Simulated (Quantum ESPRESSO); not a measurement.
# FeAgO2: which magnetic order is lowest, part 2 of 2

Wanted: the moments of FeAgO2 and the energy of each order that was tried.

Quantum ESPRESSO 7.5; PBEsol; plane waves with GBRV 1.5 PBEsol potentials, no spin-orbit coupling.

So far, absolute magnetization (μB): step 2 (run 1 (ferro +)) 4.73.

## Step 3: Run 2, typed as antiferro q=(1/2,1/2,1/2) +−

This order needs a doubled cell of 8 atoms. The wavevector q is in fractions of the reciprocal vectors of the crystal's primitive cell, as the cells of these inputs are built from it; moments change sign between cells as cos(2π q·R).

The input, pw.in:

```
&CONTROL
  calculation = 'scf'
  prefix = 'pwscf'
  outdir = './tmp'
  pseudo_dir = './pseudo'
  disk_io = 'nowf'
/
&SYSTEM
  ibrav = 0
  celldm(1) = 8
  nat = 8
  ntyp = 4
  ecutwfc = 40
  ecutrho = 280
  nbnd = 60
  occupations = 'smearing'
  smearing = 'fd'
  degauss = 0.00367493
  nspin = 2
  starting_magnetization(1) = 0.25
  starting_magnetization(2) = -0.25
  starting_magnetization(3) = 0
  starting_magnetization(4) = 0
/
&ELECTRONS
  conv_thr = 1.6d-08
  electron_maxstep = 150
  mixing_beta = 0.3
/
ATOMIC_SPECIES
Fe1    55.8450 fe_pbesol_v1.5.uspp.F.UPF
Fe2    55.8450 fe_pbesol_v1.5.uspp.F.UPF
Ag    107.8682 ag_pbesol_v1.4.uspp.F.UPF
O      15.9990 o_pbesol_v1.2.uspp.F.UPF
CELL_PARAMETERS alat
   0.7178833331688    0.4144701356295    2.9275007214152
   0.0000000000000    0.4144701356295    2.9275007214152
   0.3589416665844   -0.2072350678384    2.9275007214152
ATOMIC_POSITIONS crystal
Fe1     0.7500000000    0.5000000000    0.5000000000
Fe2     0.2500000000    0.5000000000    0.5000000000
Ag      0.0000000000    0.0000000000    0.0000000000
Ag      0.5000000000    0.0000000000    0.0000000000
O       0.9444000000    0.1112000000    0.1112000000
O       0.4444000000    0.1112000000    0.1112000000
O       0.5556000000    0.8888000000    0.8888000000
O       0.0556000000    0.8888000000    0.8888000000
K_POINTS automatic
4 8 8 0 0 0
```

On the command line:

```bash
$ OMP_NUM_THREADS=1 mpirun -n 4 pw.x -nk 4 -in pw.in > pw.out
```

Output:

```text
[banner, memory and clock lines left out]
Program PWSCF v.7.5 starts

     Message from routine setup:
     using ibrav=0 with symmetry is DISCOURAGED, use correct ibrav instead

     bravais-lattice index     =            0
     lattice parameter (alat)  =       8.0000  a.u.
     unit-cell volume          =     668.9680 (a.u.)^3
     number of atoms/cell      =            8
     number of atomic types    =            4
     number of electrons       =        94.00
     number of Kohn-Sham states=           60
     kinetic-energy cutoff     =      40.0000  Ry
     charge density cutoff     =     280.0000  Ry
     scf convergence threshold =      1.6E-08
     mixing beta               =       0.3000
     number of iterations used =            8  plain     mixing
     Exchange-correlation= SLA  PW   PSX  PSC
                           (   1   4  10   8   0   0   0)

     celldm(1)=   8.000000  celldm(2)=   0.000000  celldm(3)=   0.000000
     celldm(4)=   0.000000  celldm(5)=   0.000000  celldm(6)=   0.000000

     crystal axes: (cart. coord. in units of alat)
               a(1) = (   0.717883   0.414470   2.927501 )
               a(2) = (   0.000000   0.414470   2.927501 )
               a(3) = (   0.358942  -0.207235   2.927501 )

     reciprocal axes: (cart. coord. in units 2 pi/alat)
               b(1) = (  1.392984  0.804240 -0.113863 )
               b(2) = ( -1.392984  0.804240  0.227726 )
               b(3) = (  0.000000 -1.608479  0.227726 )

     PseudoPot. # 1 for Fe read from file:
     fe_pbesol_v1.5.uspp.F.UPF
     Pseudo is Ultrasoft + core correction, Zval = 16.0

     PseudoPot. # 2 for Fe read from file:
     fe_pbesol_v1.5.uspp.F.UPF
     Pseudo is Ultrasoft + core correction, Zval = 16.0

     PseudoPot. # 3 for Ag read from file:
     ag_pbesol_v1.4.uspp.F.UPF
     Pseudo is Ultrasoft + core correction, Zval = 19.0

     PseudoPot. # 4 for O  read from file:
     o_pbesol_v1.2.uspp.F.UPF
     Pseudo is Ultrasoft + core correction, Zval =  6.0

     atomic species   valence    mass     pseudopotential
     Fe1              16.00    55.84500     Fe( 1.00)
     Fe2              16.00    55.84500     Fe( 1.00)
     Ag               19.00   107.86820     Ag( 1.00)
     O                 6.00    15.99900     O ( 1.00)

     Starting magnetic structure
     atomic species   magnetization
     Fe1             0.250
     Fe2            -0.250
     Ag              0.000
     O               0.000

     12 Sym. Ops., with inversion, found ( 6 have fractional translation)

   Cartesian axes

     site n.     atom                  positions (alat units)
         1        Fe1    tau(   1) = (   0.7178833   0.4144701   5.1231263  )
         2        Fe2    tau(   2) = (   0.3589417   0.2072351   3.6593759  )
         3        Ag     tau(   3) = (   0.0000000   0.0000000   0.0000000  )
         4        Ag     tau(   4) = (   0.3589417   0.2072351   1.4637504  )
         5        O      tau(   5) = (   0.7178833   0.4144701   3.4158078  )
         6        O      tau(   6) = (   0.3589417   0.2072351   1.9520575  )
         7        O      tau(   7) = (   0.7178833   0.4144701   6.8304447  )
         8        O      tau(   8) = (   0.3589417   0.2072351   5.3666943  )

     number of k points=    35  Fermi-Dirac smearing, width (Ry)=  0.0037
                       cart. coord. in units 2pi/alat
        k(    1) = (   0.0000000   0.0000000   0.0000000), wk =   0.0039062
        k(    2) = (   0.0000000  -0.2010599   0.0284657), wk =   0.0234375
        k(    3) = (   0.0000000  -0.4021198   0.0569314), wk =   0.0234375
        k(    4) = (   0.0000000  -0.6031798   0.0853971), wk =   0.0234375
        k(    5) = (   0.0000000   0.8042397  -0.1138628), wk =   0.0117188
        [... 30 further k-points ...]

     Dense  grid:    53027 G-vectors     FFT dimensions: ( 144, 125, 125)

     Smooth grid:    22859 G-vectors     FFT dimensions: ( 100,  96,  96)

     Check: negative core charge=   -0.000025
     Generating pointlists ...
     new r_m :   0.1983 (alat units)  1.5864 (a.u.) for type    1
     new r_m :   0.1983 (alat units)  1.5864 (a.u.) for type    2
     new r_m :   0.2014 (alat units)  1.6114 (a.u.) for type    3
     new r_m :   0.1983 (alat units)  1.5864 (a.u.) for type    4

     Initial potential from superposition of free atoms

     starting charge      90.9999, renormalised to      94.0000
     Starting wfcs are   68 randomized atomic wfcs

     Self-consistent Calculation

     iteration #  1     ecut=    40.00 Ry     beta= 0.30
     Davidson diagonalization with overlap
     ethr =  1.00E-02,  avg # of iterations =  2.4

     total energy              =   -1184.69704555 Ry
     estimated scf accuracy    <      83.52226423 Ry

     total magnetization       =    -0.00 Bohr mag/cell
     absolute magnetization    =     0.81 Bohr mag/cell

     iteration #  2     ecut=    40.00 Ry     beta= 0.30
     Davidson diagonalization with overlap
     ethr =  1.00E-02,  avg # of iterations =  4.5

     total energy              =   -1213.58194355 Ry
     estimated scf accuracy    <     195.09788101 Ry

     total magnetization       =     0.00 Bohr mag/cell
     absolute magnetization    =     0.28 Bohr mag/cell

     [... further iterations left out ...]

     iteration # 25     ecut=    40.00 Ry     beta= 0.30
     Davidson diagonalization with overlap
     ethr =  1.90E-11,  avg # of iterations =  2.0

     total energy              =   -1220.28574244 Ry
     estimated scf accuracy    <       0.00000004 Ry

     total magnetization       =     0.00 Bohr mag/cell
     absolute magnetization    =     9.33 Bohr mag/cell

     iteration # 26     ecut=    40.00 Ry     beta= 0.30
     Davidson diagonalization with overlap
     ethr =  1.90E-11,  avg # of iterations =  1.5

     Magnetic moment per site  (integrated on atomic sphere of radius R)
     atom   1 (R=0.198)  charge= 13.1442  magn=  3.7007
     atom   2 (R=0.198)  charge= 13.1442  magn= -3.7005
     atom   3 (R=0.201)  charge= 15.3439  magn=  0.0000
     atom   4 (R=0.201)  charge= 15.3439  magn=  0.0000
     atom   5 (R=0.198)  charge=  5.5355  magn= -0.2894
     atom   6 (R=0.198)  charge=  5.5355  magn=  0.2895
     atom   7 (R=0.198)  charge=  5.5355  magn= -0.2894
     atom   8 (R=0.198)  charge=  5.5355  magn=  0.2895

     End of self-consistent calculation

     [... lines left out ...]
     the Fermi energy is    11.7577 ev

!    total energy              =   -1220.28574245 Ry
     estimated scf accuracy    <          3.6E-09 Ry
     smearing contrib. (-TS)   =      -0.00288645 Ry
     internal energy E=F+TS    =   -1220.28285600 Ry

     The total energy is F=E-TS. E is the sum of the following terms:
     one-electron contribution =    -637.33816982 Ry
     hartree contribution      =     361.09062909 Ry
     xc contribution           =    -143.89190159 Ry
     ewald contribution        =    -800.14341368 Ry

     total magnetization       =     0.00 Bohr mag/cell
     absolute magnetization    =     9.33 Bohr mag/cell

     convergence has been achieved in  26 iterations
```

It took 21 min on 4 MPI ranks of Arm Neoverse V2, shared host; peak memory 3.2 GiB; 83 min of CPU time.

Spin moment in the atom's sphere by atom:

```
atom  spin moment in the atom's sphere (μB)
 Fe1                                   3.70
 Fe2                                  -3.70
 Ag3                                   0.00
 Ag4                                   0.00
  O5                                  -0.29
  O6                                   0.29
  O7                                  -0.29
  O8                                   0.29
```

This step gave:

```yaml
smearing_term_ts: 0.03927 eV
magnetization: 0 μB
absolute_magnetization: 9.328 μB
final_state: antiferromagnetic
```

Spin density in the bc plane at fractional x = 0.000, with atoms of Ag and O within 0.2 Å of it.

Values in e/Å³, 13 rows by 16 columns, each cell a mean:
```
 0.00 -0.01 -0.08 -0.16 -0.03 -0.02 -0.01  0.00  0.00  0.00  0.00  0.00  0.01  0.21  0.26  0.02
 0.04  0.00  0.00 -0.02 -0.05 -0.03 -0.07 -0.02  0.00  0.00  0.00  0.00  0.00  0.00  0.16  0.30
 0.20  0.04  0.00  0.00 -0.01 -0.02 -0.06 -0.17 -0.05  0.00  0.00  0.00  0.00  0.00  0.00  0.07
 0.02  0.07  0.03  0.00  0.00  0.00 -0.01 -0.09 -0.33 -0.13 -0.01  0.00  0.00  0.00  0.00  0.01
 0.01  0.04  0.03  0.01  0.00  0.00  0.00  0.00 -0.09 -0.45 -0.23 -0.01  0.00  0.00  0.00  0.00
 0.00  0.02  0.10  0.10  0.01  0.00  0.00  0.00  0.00 -0.05 -0.38 -0.27 -0.03  0.00  0.00  0.00
 0.00  0.00  0.02  0.17  0.26  0.05  0.00  0.00  0.00  0.00 -0.02 -0.20 -0.21 -0.03  0.00  0.00
 0.00  0.00  0.00  0.01  0.19  0.44  0.11  0.00  0.00  0.00  0.00 -0.01 -0.06 -0.11 -0.03  0.00
 0.00  0.00  0.00  0.00  0.01  0.13  0.46  0.16  0.01  0.00  0.00  0.00 -0.01 -0.03 -0.04 -0.02
-0.01  0.00  0.00  0.00  0.00  0.00  0.07  0.31  0.14  0.01  0.00  0.00  0.00 -0.02 -0.07 -0.04
-0.13  0.00  0.00  0.00  0.00  0.00  0.00  0.03  0.15  0.09  0.02  0.01  0.00  0.00 -0.02 -0.18
-0.24 -0.25 -0.01  0.00  0.00  0.00  0.00  0.00  0.01  0.05  0.04  0.05  0.04  0.00  0.00 -0.02
-0.01 -0.17 -0.27 -0.02 -0.01  0.00  0.00  0.00  0.00  0.00  0.02  0.02  0.14  0.13  0.01  0.00
```
Columns run along b (12.5 Å), rows up along c (12.5 Å). Atoms in or near the plane, at fractional coordinates: Ag at (0.00, 0.00), O at (0.11, 0.11), O at (0.89, 0.89).

Valence density in the bc plane at fractional x = 0.000, with atoms of Ag and O within 0.2 Å of it. It is the smooth field of the valence electrons, not physical close to the nuclei.

Ten steps, logarithmic in the rise over the least value, from '0' (0 e/Å³) to '9' (13 e/Å³), each cell a mean:
```
99854677521000000111000000125786458
79996346653111000001100000002478754
45899743455322110000111000000136886
74479974234432221100011100000002478
77534787522333333210000111000000136
46653356642122223432100011100000002
13455323454211122344321000111000000
01234432133321001135542100011100000
00122332111222100012455321000110000
00012233210012110000135542100011100
00001233221000111000012454210000110
10000123432100001100001234431000011
11000012344310000111000112333110000
01110001235542000001110011233211000
00011000013455210000122101223321100
00001110001245531100012221123332110
00000011100123454211001343212444311
10000001110001234432211235542245542
31000000111000112343222123676424665
75200000001110001123333322368863467
88631000000111000011223444336998546
57875200000001100000112245543589974
64688631000000111000001124666448999
97457864200000001100000011367754799
```
Columns run along b (12.5 Å), rows up along c (12.5 Å). Atoms in or near the plane, at fractional coordinates: Ag at (0.00, 0.00), O at (0.11, 0.11), O at (0.89, 0.89).

## Step 4: Run 3 (antiferro q=(0,0,1/2) +−)

The cell is doubled to 8 atoms to hold this order.

The input, pw.in:

```
&CONTROL
  calculation = 'scf'
  prefix = 'pwscf'
  outdir = './tmp'
  pseudo_dir = './pseudo'
  disk_io = 'nowf'
/
&SYSTEM
  ibrav = 0
  celldm(1) = 8
  nat = 8
  ntyp = 4
  ecutwfc = 40
  ecutrho = 280
  nbnd = 60
  occupations = 'smearing'
  smearing = 'fd'
  degauss = 0.00367493
  nspin = 2
  starting_magnetization(1) = 0.25
  starting_magnetization(2) = -0.25
  starting_magnetization(3) = 0
  starting_magnetization(4) = 0
/
&ELECTRONS
  conv_thr = 1.6d-08
  electron_maxstep = 150
  mixing_beta = 0.3
/
ATOMIC_SPECIES
Fe1    55.8450 fe_pbesol_v1.5.uspp.F.UPF
Fe2    55.8450 fe_pbesol_v1.5.uspp.F.UPF
Ag    107.8682 ag_pbesol_v1.4.uspp.F.UPF
O      15.9990 o_pbesol_v1.2.uspp.F.UPF
CELL_PARAMETERS alat
   0.3589416665844    0.2072350678147    1.4637503607076
  -0.3589416665844    0.2072350678147    1.4637503607076
   0.0000000000000   -0.8289402713062    2.9275007214152
ATOMIC_POSITIONS crystal
Fe1     0.5000000000    0.5000000000    0.2500000000
Fe2     0.5000000000    0.5000000000    0.7500000000
Ag      0.0000000000    0.0000000000    0.0000000000
Ag      0.0000000000    0.0000000000    0.5000000000
O       0.1112000000    0.1112000000    0.0556000000
O       0.1112000000    0.1112000000    0.5556000000
O       0.8888000000    0.8888000000    0.4444000000
O       0.8888000000    0.8888000000    0.9444000000
K_POINTS automatic
8 8 4 0 0 0
```

Output:

```text
     [... lines left out ...]
Program PWSCF v.7.5 starts
     [... lines left out ...]
     number of atoms/cell      =            8
     [... lines left out ...]
     number of electrons       =        94.00
     number of Kohn-Sham states=           60
     kinetic-energy cutoff     =      40.0000  Ry
     charge density cutoff     =     280.0000  Ry
     scf convergence threshold =      1.6E-08
     [... lines left out ...]
      4 Sym. Ops., with inversion, found ( 2 have fractional translation)
     [... lines left out ...]
     number of k points=    78  Fermi-Dirac smearing, width (Ry)=  0.0037
     [... lines left out ...]
     iteration # 23     ecut=    40.00 Ry     beta= 0.30
     [... lines left out ...]
     Magnetic moment per site  (integrated on atomic sphere of radius R)
     atom   1 (R=0.198)  charge= 13.1541  magn=  3.6058
     atom   2 (R=0.198)  charge= 13.1541  magn= -3.6058
     atom   3 (R=0.201)  charge= 15.3449  magn= -0.0000
     atom   4 (R=0.201)  charge= 15.3449  magn= -0.0000
     atom   5 (R=0.198)  charge=  5.5295  magn=  0.0799
     atom   6 (R=0.198)  charge=  5.5295  magn= -0.0799
     atom   7 (R=0.198)  charge=  5.5295  magn=  0.0799
     atom   8 (R=0.198)  charge=  5.5295  magn= -0.0799
     [... lines left out ...]
     the Fermi energy is    11.7668 ev
!    total energy              =   -1220.30174045 Ry
     estimated scf accuracy    <          4.7E-09 Ry
     smearing contrib. (-TS)   =      -0.00093230 Ry
     [... lines left out ...]
     total magnetization       =    -0.00 Bohr mag/cell
     absolute magnetization    =     8.21 Bohr mag/cell
     convergence has been achieved in  23 iterations
```

The job ended after 13 min (4 MPI ranks; peak memory 1.5 GiB).

Spin moment in the atom's sphere by atom:

```
atom  spin moment in the atom's sphere (μB)
 Fe1                                   3.61
 Fe2                                  -3.61
 Ag3                                   0.00
 Ag4                                   0.00
  O5                                   0.08
  O6                                  -0.08
  O7                                   0.08
  O8                                  -0.08
```

Read from the output:

```yaml
smearing_term_ts: 0.01268 eV
magnetization: 0 μB
absolute_magnetization: 8.214 μB
final_state: antiferromagnetic
```

## Step 5: Run 4 (no spin polarisation)

The input, pw.in:

```
&CONTROL
  calculation = 'scf'
  prefix = 'pwscf'
  outdir = './tmp'
  pseudo_dir = './pseudo'
  disk_io = 'nowf'
/
&SYSTEM
  ibrav = 0
  celldm(1) = 8
  nat = 4
  ntyp = 3
  ecutwfc = 40
  ecutrho = 280
  nbnd = 32
  occupations = 'smearing'
  smearing = 'fd'
  degauss = 0.00367493
/
&ELECTRONS
  conv_thr = 8d-09
  electron_maxstep = 150
  mixing_beta = 0.3
/
ATOMIC_SPECIES
Fe     55.8450 fe_pbesol_v1.5.uspp.F.UPF
Ag    107.8682 ag_pbesol_v1.4.uspp.F.UPF
O      15.9990 o_pbesol_v1.2.uspp.F.UPF
CELL_PARAMETERS alat
   0.3589416665844    0.2072350678147    1.4637503607076
  -0.3589416665844    0.2072350678147    1.4637503607076
   0.0000000000000   -0.4144701356531    1.4637503607076
ATOMIC_POSITIONS crystal
Fe      0.5000000000    0.5000000000    0.5000000000
Ag      0.0000000000    0.0000000000    0.0000000000
O       0.1112000000    0.1112000000    0.1112000000
O       0.8888000000    0.8888000000    0.8888000000
K_POINTS automatic
8 8 8 0 0 0
```

Output:

```text
     [... lines left out ...]
Program PWSCF v.7.5 starts
     [... lines left out ...]
     number of atoms/cell      =            4
     [... lines left out ...]
     number of electrons       =        47.00
     number of Kohn-Sham states=           32
     kinetic-energy cutoff     =      40.0000  Ry
     charge density cutoff     =     280.0000  Ry
     scf convergence threshold =      8.0E-09
     [... lines left out ...]
     12 Sym. Ops., with inversion, found
     [... lines left out ...]
     number of k points=    65  Fermi-Dirac smearing, width (Ry)=  0.0037
     [... lines left out ...]
     iteration # 17     ecut=    40.00 Ry     beta= 0.30
     [... lines left out ...]
     the Fermi energy is    11.4571 ev
!    total energy              =    -610.10608733 Ry
     estimated scf accuracy    <          1.8E-10 Ry
     smearing contrib. (-TS)   =      -0.00517139 Ry
     [... lines left out ...]
     convergence has been achieved in  17 iterations
```

The job ended after 63 s (4 MPI ranks; peak memory 0.48 GiB; 4.2 min of CPU time).

This step gave:

```
smearing term TS : 0.07036 eV
final state      : non-magnetic (no spin polarisation)
```

## Step 6: Ranking

An order is kept where moments of 0.15 μB or more survive with the typed signs; meshes match where a doubled cell samples the same k points as the first cell.

Orders:

```
                       start        final state  typed order kept  energy over the lowest (meV a seeded atom)  largest site moment (μB)  net moment (μB a cell of the first run)  mesh matched  CPU time (s)
                     ferro +      ferromagnetic               yes                                       121.7                     3.685                                    4.729           yes         661.9
antiferro q=(1/2,1/2,1/2) +-  antiferromagnetic               yes                                       108.8                     3.701                                        0           yes          4954
    antiferro q=(0,0,1/2) +-  antiferromagnetic               yes                                           0                     3.606                                        0           yes          3091
        no spin polarisation       non-magnetic                 -                                       609.3                         0                                        0           yes         250.2
```

## Step 7: Energy mapping

E = −Σ J e·e over ordered pairs of unit vectors, so each pair counts twice. As many shells are taken as there are differences of energy, so the couplings are solved for and no residual tests the model; further shells are folded in, and shells whose pairs keep their relative signs in all orders cancel and are not probed. Couplings from the energies:

```
 pair  distance (Å)  neighbours an atom  J (meV)
Fe-Fe         3.039                   6   -14.68
Fe-Fe          6.44                   6   -1.075
```

## Step 8: Outcome

* lowest state found: antiferromagnetic (from antiferro q=(0,0,1/2) +-)
* largest site moment: 3.61 μB
* next state with moments: antiferromagnetic, 109 meV a seeded atom higher
* state without moments: 609 meV a seeded atom higher
* J of the weightiest shell (Fe-Fe, 3.04 Å; E = −Σ J e·e, ordered pairs): -14.7 meV

In words: Forming the moments gains more than four times the spread of the orders, as local moments do. The largest moment changes by 2.6 % between the kept orders, as for well localised moments. Only these 4 starts were compared; other wavevectors, canted and longer-period orders were not. No Hubbard term acts here. In such compounds local and semilocal functionals without one often delocalise the d electrons, and can shrink or lose moments and miss the size, sign and order of the couplings.

[Logs and program files are shortened in this print: banners, set-up blocks, solver, clock and traceback lines can be left out without a mark of their own.]

[Logs are printed without paths, hosts, clocks, repeated set-up lines and the standing remarks that a program may print on its own settings, such as how far it seeks lower states.]

[Hosts, paths, dates, database ids (printed as entryN), source tags and the programs' standing remarks are cut or masked in the printed files.]

[Where a cell is said to come from a database of computed structures, the database is the Materials Project.]
